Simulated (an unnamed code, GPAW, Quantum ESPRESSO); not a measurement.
# Monolayer T-SnO2: surface electronic structure, part 4 of 8

How far below the vacuum do the levels of monolayer T-SnO2 lie, and where along the normal do they sit? Spin–orbit coupling is left out of the bands unless a step names it.

unnamed code, Quantum ESPRESSO 7.5 and GPAW 26.7.0; DFT, LDA, plane-wave PAW, default files, scalar-relativistic (the session's first sound run).

So far. Step 4 (Bands by layer): The largest force component on a free atom is 0.017 eV/Å, so the atoms are at rest for these settings too.

**7. Projected DOS and spectra**

Level of this step: DFT, LDA, plane waves, ultrasoft GBRV pseudopotentials, scalar-relativistic (Quantum ESPRESSO).

projwfc.x splits the states by atom and shell, which the spectra need, since each shell has its own cross section.

projwfc.in reads:

```
&projwfc
  prefix = 'pes'
  outdir = './tmp'
  filpdos = 'pes'
  ngauss = 0
  degauss = 0.00882
  DeltaE = 0.05
  Emin = -33.09
  Emax = 8.91
/
```

Started as:

```console
> OMP_NUM_THREADS=1 mpirun -n 8 projwfc.x -in projwfc.in > projwfc.out
```

The program printed:

```text
[banner, memory and clock lines left out]
Program PROJWFC v.7.5 starts

          URL

     ./tmp/pes.save/

     IMPORTANT: XC functional enforced from input :
     Exchange-correlation= PZ
                           (   1   1   0   0   0   0   0)
     Any further DFT definition will be discarded
     Please, verify this is what you really want

     negative rho (up, down):  2.182E-04 0.000E+00

     Gaussian broadening (read from input): ngauss,degauss=   0    0.008820

     Calling projwave ....
     one sub-group per band group will be used

     linear algebra parallelized on   4 procs

  Problem Sizes
  natomwfc =           17
  nx       =            9
  nbnd     =           21
  nkstot   =           19
  npwx     =          602
  nkb      =           44

     Atomic states used for projection
     (read from pseudopotential files):

     state #   1: atom   1 (O  ), wfc  1 (l=0 m= 1)
     state #   2: atom   1 (O  ), wfc  2 (l=1 m= 1)
     state #   3: atom   1 (O  ), wfc  2 (l=1 m= 2)
     state #   4: atom   1 (O  ), wfc  2 (l=1 m= 3)
     state #   5: atom   2 (Sn ), wfc  1 (l=2 m= 1)
     state #   6: atom   2 (Sn ), wfc  1 (l=2 m= 2)
     state #   7: atom   2 (Sn ), wfc  1 (l=2 m= 3)
     state #   8: atom   2 (Sn ), wfc  1 (l=2 m= 4)
     state #   9: atom   2 (Sn ), wfc  1 (l=2 m= 5)
     state #  10: atom   2 (Sn ), wfc  2 (l=0 m= 1)
     state #  11: atom   2 (Sn ), wfc  3 (l=1 m= 1)
     state #  12: atom   2 (Sn ), wfc  3 (l=1 m= 2)
     state #  13: atom   2 (Sn ), wfc  3 (l=1 m= 3)
     state #  14: atom   3 (O  ), wfc  1 (l=0 m= 1)
     state #  15: atom   3 (O  ), wfc  2 (l=1 m= 1)
     state #  16: atom   3 (O  ), wfc  2 (l=1 m= 2)
     state #  17: atom   3 (O  ), wfc  2 (l=1 m= 3)

 k =   0.0000000000  0.0000000000  0.0000000000
==== e(   1) =   -24.33046 eV ====
     psi = 0.833*[#   5]+0.051*[#   1]+0.051*[#  14]+0.045*[#  10]+0.010*[#   2]
          +0.010*[#  15]
    |psi|^2 = 0.999
==== e(   2) =   -24.05196 eV ====
     psi = 0.404*[#   8]+0.404*[#   9]+0.087*[#   6]+0.087*[#   7]+0.005*[#   3]
          +0.005*[#   4]+0.005*[#  16]+0.005*[#  17]
    |psi|^2 = 1.000
==== e(   3) =   -24.05196 eV ====
     psi = 0.404*[#   8]+0.404*[#   9]+0.087*[#   6]+0.087*[#   7]+0.005*[#   3]
          +0.005*[#   4]+0.005*[#  16]+0.005*[#  17]
    |psi|^2 = 1.000
==== e(   4) =   -23.82846 eV ====
     psi = 0.410*[#   6]+0.410*[#   7]+0.090*[#   8]+0.090*[#   9]
    |psi|^2 = 1.000
==== e(   5) =   -23.82846 eV ====
     psi = 0.410*[#   6]+0.410*[#   7]+0.090*[#   8]+0.090*[#   9]
    |psi|^2 = 1.000
==== e(   6) =   -22.16214 eV ====
     psi = 0.288*[#   1]+0.288*[#  14]+0.247*[#  10]+0.160*[#   5]+0.007*[#   2]
          +0.007*[#  15]
    |psi|^2 = 0.997
==== e(   7) =   -20.23361 eV ====
     psi = 0.416*[#   1]+0.416*[#  14]+0.164*[#  11]
    |psi|^2 = 0.998
==== e(   8) =    -7.78965 eV ====
     psi = 0.314*[#   2]+0.314*[#  15]+0.169*[#  10]+0.094*[#   1]+0.094*[#  14]
          +0.005*[#   5]
    |psi|^2 = 0.989
==== e(   9) =    -5.80855 eV ====
     psi = 0.228*[#   3]+0.228*[#   4]+0.228*[#  16]+0.228*[#  17]+0.041*[#  12]
          +0.041*[#  13]
    |psi|^2 = 0.994
==== e(  10) =    -5.80855 eV ====
     psi = 0.228*[#   3]+0.228*[#   4]+0.228*[#  16]+0.228*[#  17]+0.041*[#  12]
          +0.041*[#  13]
    |psi|^2 = 0.994
==== e(  11) =    -5.34643 eV ====
     psi = 0.242*[#   3]+0.242*[#   4]+0.242*[#  16]+0.242*[#  17]+0.007*[#   8]
          +0.007*[#   9]+0.003*[#   6]+0.003*[#   7]
    |psi|^2 = 0.987
==== e(  12) =    -5.34643 eV ====
     psi = 0.242*[#   3]+0.242*[#   4]+0.242*[#  16]+0.242*[#  17]+0.007*[#   8]
          +0.007*[#   9]+0.003*[#   6]+0.003*[#   7]
    |psi|^2 = 0.987
==== e(  13) =    -5.18071 eV ====
     psi = 0.441*[#   2]+0.441*[#  15]+0.097*[#  11]+0.004*[#   1]+0.004*[#  14]

    |psi|^2 = 0.988
==== e(  14) =    -1.95435 eV ====
     psi = 0.524*[#  10]+0.148*[#   2]+0.148*[#  15]+0.064*[#   1]+0.064*[#  14]
          +0.002*[#   5]
    |psi|^2 = 0.950
==== e(  15) =     1.19943 eV ====
     psi = 0.715*[#  11]+0.075*[#   1]+0.075*[#  14]+0.055*[#   2]+0.055*[#  15]

    |psi|^2 = 0.976
==== e(  16) =     3.54195 eV ====
     psi = 0.003*[#  10]+0.002*[#   2]+0.002*[#  15]
    |psi|^2 = 0.007
[...]
psi = 0.004*[#  10]+0.003*[#   2]+0.003*[#  15]
[...]
psi = 0.002*[#  11]
[...]
psi = 0.439*[#  12]+0.439*[#  13]+0.018*[#   3]+0.018*[#   4]+0.018*[#  16]
          +0.018*[#  17]
[...]
psi = 0.003*[#   2]+0.003*[#  15]+0.002*[#  10]
[...]
k =   0.0000000000  0.0962250449  0.0000000000
[...]
psi = 0.835*[#   5]+0.046*[#   1]+0.046*[#  14]+0.038*[#  10]+0.009*[#   2]
          +0.009*[#  15]+0.004*[#   8]+0.004*[#   9]+0.002*[#  12]+0.002*[#  13]
          +0.001*[#   6]+0.001*[#   7]
[...]
psi = 0.358*[#   8]+0.358*[#   9]+0.118*[#   6]+0.118*[#   7]+0.011*[#   5]
          +0.008*[#   1]+0.008*[#  14]+0.004*[#   3]+0.004*[#   4]+0.004*[#  16]
          +0.004*[#  17]+0.002*[#  11]
[...]
psi = 0.388*[#   8]+0.388*[#   9]+0.102*[#   6]+0.102*[#   7]+0.004*[#   3]
          +0.004*[#   4]+0.004*[#  16]+0.004*[#  17]
[...]
psi = 0.372*[#   6]+0.372*[#   7]+0.126*[#   8]+0.126*[#   9]
[...]
psi = 0.395*[#   6]+0.395*[#   7]+0.105*[#   8]+0.105*[#   9]
[...]
+0.012*[#  13]+0.007*[#   2]+0.007*[#  15]
[...]
+0.004*[#   8]+0.004*[#   9]
[...]
+0.025*[#   3]+0.025*[#   4]+0.025*[#  16]+0.025*[#  17]+0.003*[#   5]

[...]
+0.077*[#  15]+0.035*[#  12]+0.035*[#  13]+0.020*[#  11]+0.004*[#  10]
          +0.003*[#   1]+0.003*[#   8]+0.003*[#   9]+0.003*[#  14]
[...]
+0.046*[#  13]+0.002*[#   8]+0.002*[#   9]
[...]
+0.123*[#  15]+0.055*[#  11]+0.004*[#  12]+0.004*[#  13]+0.004*[#   1]
          +0.004*[#  10]+0.004*[#  14]+0.003*[#   8]+0.003*[#   9]+0.001*[#   6]
          +0.001*[#   7]
[...]
+0.005*[#   9]+0.003*[#   6]+0.003*[#   7]+0.001*[#  12]+0.001*[#  13]

[...]
+0.072*[#  17]+0.030*[#  11]
[...]
+0.018*[#   3]+0.018*[#   4]+0.018*[#  16]+0.018*[#  17]+0.009*[#  12]
          +0.009*[#  13]+0.001*[#   5]
[...]
+0.006*[#   3]+0.006*[#   4]+0.006*[#  16]+0.006*[#  17]
[...]
+0.001*[#   3]+0.001*[#   4]+0.001*[#  16]+0.001*[#  17]
[...]
+0.003*[#  15]
[...]
+0.003*[#   1]+0.003*[#  14]+0.002*[#  12]+0.002*[#  13]
[...]
psi = 0.403*[#   8]+0.403*[#   9]+0.096*[#   6]+0.096*[#   7]
[...]
+0.001*[#   3]+0.001*[#   4]+0.001*[#  16]+0.001*[#  17]
[...]
+0.003*[#  12]+0.003*[#  13]+0.001*[#   6]+0.001*[#   7]
[...]
+0.032*[#  14]+0.002*[#   8]+0.002*[#   9]+0.001*[#  10]
[...]
+0.016*[#  17]+0.004*[#  10]+0.001*[#   8]+0.001*[#   9]
[...]
+0.006*[#  13]
[...]
k =   0.0000000000  0.4811252244  0.0000000000
[...]
psi = 0.446*[#   8]+0.446*[#   9]+0.053*[#   6]+0.053*[#   7]
[...]
+0.002*[#   7]+0.002*[#  11]+0.001*[#  12]+0.001*[#  13]
[...]
+0.011*[#  17]+0.007*[#  10]+0.002*[#   8]+0.002*[#   9]
[...]
+0.007*[#  16]+0.007*[#  17]+0.002*[#   2]+0.002*[#  15]
[...]
k =   0.0000000000 -0.5773502692  0.0000000000
[...]
psi = 0.456*[#   8]+0.456*[#   9]+0.044*[#   6]+0.044*[#   7]
[...]
+0.009*[#  17]+0.008*[#  10]+0.002*[#   8]+0.002*[#   9]
[...]
k =   0.0833333333  0.1443375673  0.0000000000
[...]
+0.004*[#   3]+0.004*[#   4]+0.004*[#  16]+0.004*[#  17]
[...]
psi = 0.329*[#   6]+0.329*[#   7]+0.169*[#   8]+0.169*[#   9]
[...]
psi = 0.353*[#   6]+0.353*[#   7]+0.147*[#   8]+0.147*[#   9]
[...]
+0.005*[#  10]+0.002*[#   5]+0.002*[#   8]+0.002*[#   9]
[...]
psi = 0.003*[#  11]
[...]
+0.005*[#  16]+0.005*[#  17]+0.001*[#   1]+0.001*[#  14]
[...]
k =   0.0833333333  0.2405626122  0.0000000000
[...]
k =   0.0833333333  0.3367876570  0.0000000000
[...]
k =   0.0833333333  0.4330127019  0.0000000000
[...]
k =   0.0833333333  0.5292377468  0.0000000000
[...]
k =   0.1666666667  0.2886751346  0.0000000000
[...]
psi = 0.275*[#   6]+0.275*[#   7]+0.223*[#   8]+0.223*[#   9]
[...]
k =   0.1666666667  0.3849001795  0.0000000000
[...]
k =   0.1666666667  0.4811252243  0.0000000000
[...]
k =   0.1666666667  0.5773502692  0.0000000000
[...]
+0.002*[#  16]+0.002*[#  17]
[...]
+0.003*[#  10]+0.002*[#   6]+0.002*[#   7]
[...]
+0.013*[#  13]+0.002*[#   6]+0.002*[#   7]
[...]
+0.004*[#  16]+0.004*[#  17]
[...]
k =   0.2500000000  0.4330127019  0.0000000000
[...]
psi = 0.255*[#   6]+0.255*[#   7]+0.241*[#   8]+0.241*[#   9]
[...]
+0.033*[#   7]+0.030*[#  12]+0.030*[#  13]+0.018*[#  11]
[...]
+0.018*[#   1]+0.018*[#  14]+0.007*[#   2]+0.007*[#  15]
[...]
+0.007*[#  14]+0.002*[#   8]+0.002*[#   9]
[...]
+0.003*[#   6]+0.003*[#   7]+0.002*[#  10]
[...]
+0.008*[#  14]+0.002*[#   6]+0.002*[#   7]
[...]
+0.044*[#  17]+0.002*[#   8]+0.002*[#   9]
[...]
+0.026*[#  12]+0.026*[#  13]+0.017*[#   1]+0.017*[#  14]
[...]
psi = 0.005*[#  12]+0.005*[#  13]+0.003*[#   2]+0.003*[#  15]
[...]
k =   0.2500000000  0.5292377467  0.0000000000
[...]
+0.001*[#  12]+0.001*[#  13]
[...]
+0.001*[#  15]
[...]
+0.006*[#   1]+0.006*[#  14]+0.003*[#   2]+0.003*[#  15]
[...]
+0.021*[#  14]+0.002*[#   6]+0.002*[#   7]
[...]
+0.008*[#  11]+0.003*[#   6]+0.003*[#   7]+0.001*[#  10]
[...]
+0.008*[#  14]+0.001*[#   6]+0.001*[#   7]
[...]
+0.001*[#   1]+0.001*[#  14]
[...]
+0.002*[#   1]+0.002*[#  14]+0.001*[#   2]+0.001*[#  15]
[...]
+0.007*[#  15]
[...]
+0.031*[#  15]
[...]
+0.013*[#  11]
[...]
+0.006*[#  14]+0.001*[#  10]
[...]
+0.002*[#  14]
[...]
+0.001*[#  10]+0.001*[#  14]
[...]
+0.001*[#  14]
[...]
k =   0.3333333333  0.5773502692  0.0000000000
[...]
+0.002*[#  13]
[...]
+0.002*[#  13]
[...]
psi = 1.000*[#   5]
[...]
+0.001*[#   3]+0.001*[#   4]+0.001*[#  16]+0.001*[#  17]
[...]
+0.001*[#   3]+0.001*[#   4]+0.001*[#  16]+0.001*[#  17]
[...]
+0.101*[#  15]+0.092*[#  12]+0.092*[#  13]+0.035*[#   1]+0.035*[#  14]
          +0.003*[#   6]+0.003*[#   7]
[...]
+0.101*[#  15]+0.092*[#  12]+0.092*[#  13]+0.035*[#   1]+0.035*[#  14]
          +0.003*[#   6]+0.003*[#   7]
[...]
psi = 0.354*[#   2]+0.354*[#  15]+0.069*[#   3]+0.069*[#   4]+0.069*[#  16]
          +0.069*[#  17]+0.002*[#   8]+0.002*[#   9]+0.001*[#   6]+0.001*[#   7]

[...]
psi = 0.354*[#   2]+0.354*[#  15]+0.069*[#   3]+0.069*[#   4]+0.069*[#  16]
          +0.069*[#  17]+0.002*[#   8]+0.002*[#   9]+0.001*[#   6]+0.001*[#   7]

[...]
==== e(  14) =     1.81424 eV ====
     psi = 0.529*[#  10]+0.109*[#   3]+0.109*[#   4]+0.109*[#  16]+0.109*[#  17]

    |psi|^2 = 0.966
==== e(  15) =     4.92221 eV ====
     psi = 0.732*[#  11]+0.053*[#   3]+0.053*[#   4]+0.053*[#  16]+0.053*[#  17]

    |psi|^2 = 0.945
==== e(  16) =     6.17649 eV ====
     psi = 0.290*[#  12]+0.290*[#  13]+0.041*[#   3]+0.041*[#   4]+0.041*[#  16]
          +0.041*[#  17]+0.037*[#   1]+0.037*[#  14]+0.032*[#   2]+0.032*[#  15]

    |psi|^2 = 0.880
==== e(  17) =     6.17649 eV ====
     psi = 0.290*[#  12]+0.290*[#  13]+0.041*[#   3]+0.041*[#   4]+0.041*[#  16]
          +0.041*[#  17]+0.037*[#   1]+0.037*[#  14]+0.032*[#   2]+0.032*[#  15]

    |psi|^2 = 0.880
==== e(  18) =     7.95828 eV ====

    |psi|^2 = 0.003
==== e(  19) =     8.08731 eV ====
     psi = 0.016*[#  12]+0.016*[#  13]+0.004*[#   1]+0.004*[#  14]+0.004*[#   2]
          +0.004*[#  15]+0.002*[#   3]+0.002*[#   4]+0.002*[#  16]+0.002*[#  17]

    |psi|^2 = 0.053
==== e(  20) =     8.08732 eV ====
     psi = 0.016*[#  12]+0.016*[#  13]+0.004*[#   1]+0.004*[#  14]+0.004*[#   2]
          +0.004*[#  15]+0.002*[#   3]+0.002*[#   4]+0.002*[#  16]+0.002*[#  17]

    |psi|^2 = 0.053
==== e(  21) =     9.89973 eV ====

    |psi|^2 = 0.003

Lowdin Charges:

     Atom #   1: total charge =   6.7397, s =  1.7755,
     Atom #   1: total charge =   6.7397, p =  4.9643, pz=  1.7985, px=  1.5829, py=  1.5829,
     Atom #   1: total charge =   6.7397, d =  0.0000, dz2=  0.0000, dxz=  0.0000, dyz=  0.0000, dx2-y2=  0.0000, dxy=  0.0000,
     Atom #   2: total charge =  12.4043, s =  0.9186,
     Atom #   2: total charge =  12.4043, p =  1.4901, pz=  0.4689, px=  0.5106, py=  0.5106,
     Atom #   2: total charge =  12.4043, d =  9.9957, dz2=  1.9990, dxz=  1.9991, dyz=  1.9991, dx2-y2=  1.9992, dxy=  1.9992,
     Atom #   3: total charge =   6.7397, s =  1.7755,
     Atom #   3: total charge =   6.7397, p =  4.9643, pz=  1.7985, px=  1.5829, py=  1.5829,
     Atom #   3: total charge =   6.7397, d =  0.0000, dz2=  0.0000, dxz=  0.0000, dyz=  0.0000, dx2-y2=  0.0000, dxy=  0.0000,
     Spilling Parameter:   0.0045
```

This step gave:

* gap from the DOS mesh: 2.52 eV
* share of occupied states in no projected shell: 0.0041 of the occupied states in the window

Simulated valence spectra by photon energy, shown to 13 eV, since a deeper line would dwarf them at some energies; the 100 % can be that line's tail at the edge; this run's widths, added to any smearing of the DOS itself: Gaussian 0.2 eV, Lorentzian 0.1 eV plus 0.08 an eV of depth. The intensity by binding energy, zero at the valence-band maximum; values in % of the maximum within 13 eV:

| binding energy (eV) | 21.2 eV | 60 eV | 1486.7 eV | 5414.7 eV | 5950 eV |
| --- | --- | --- | --- | --- | --- |
| -1 | 1.48 | 2.01 | 7.80 | 3.41 | 3.11 |
| 0 | 72.8 | 72.9 | 70.6 | 18.4 | 16.4 |
| 1 | 34.5 | 35.2 | 53.6 | 23.4 | 21.7 |
| 2 | 22.3 | 22.6 | 46.3 | 26.9 | 25.3 |
| 3 | 28.9 | 28.9 | 75.3 | 50.7 | 48.1 |
| 4 | 27.9 | 28.1 | 97.5 | 76.8 | 73.9 |
| 5 | 6.41 | 7.86 | 46.6 | 44.6 | 43.9 |
| 6 | 8.77 | 10.7 | 71.5 | 82.8 | 82.5 |
| 7 | 3.69 | 5.39 | 39.9 | 40.0 | 39.6 |
| 8 | 0.785 | 2.60 | 23.7 | 13.5 | 12.7 |
| 9 | 0.386 | 2.56 | 25.7 | 12.1 | 11.0 |
| 10 | 0.242 | 2.94 | 31.0 | 13.6 | 12.3 |
| 11 | 0.169 | 3.65 | 39.9 | 17.2 | 15.5 |
| 12 | - | 4.87 | 55.3 | 23.8 | 21.4 |

Spectra as before, but with a recipe of its own (widths, and in some runs the light), which changes peak heights and what is resolved: Gaussian 0.2 eV, Lorentzian 0.1 eV plus 0.08 times the binding energy, unpolarised light, analyser at 60°, emission 30° from the normal, Fermi edge at 77 K; some photon energies differ too.

(Part 4 of 8 ends here.)

[Logs are printed without paths, hosts, clocks, repeated set-up lines and the standing remarks that a program may print on its own settings, such as how far it seeks lower states.]

[Hosts, paths, dates, database ids (printed as entryN), source tags and the programs' standing remarks are cut or masked in the printed files.]

[Maps of the electrostatic potential energy from the unnamed code leave out the sawtooth potential of an applied field or a dipole correction, so their vacuum need not be flat; work functions include it.]
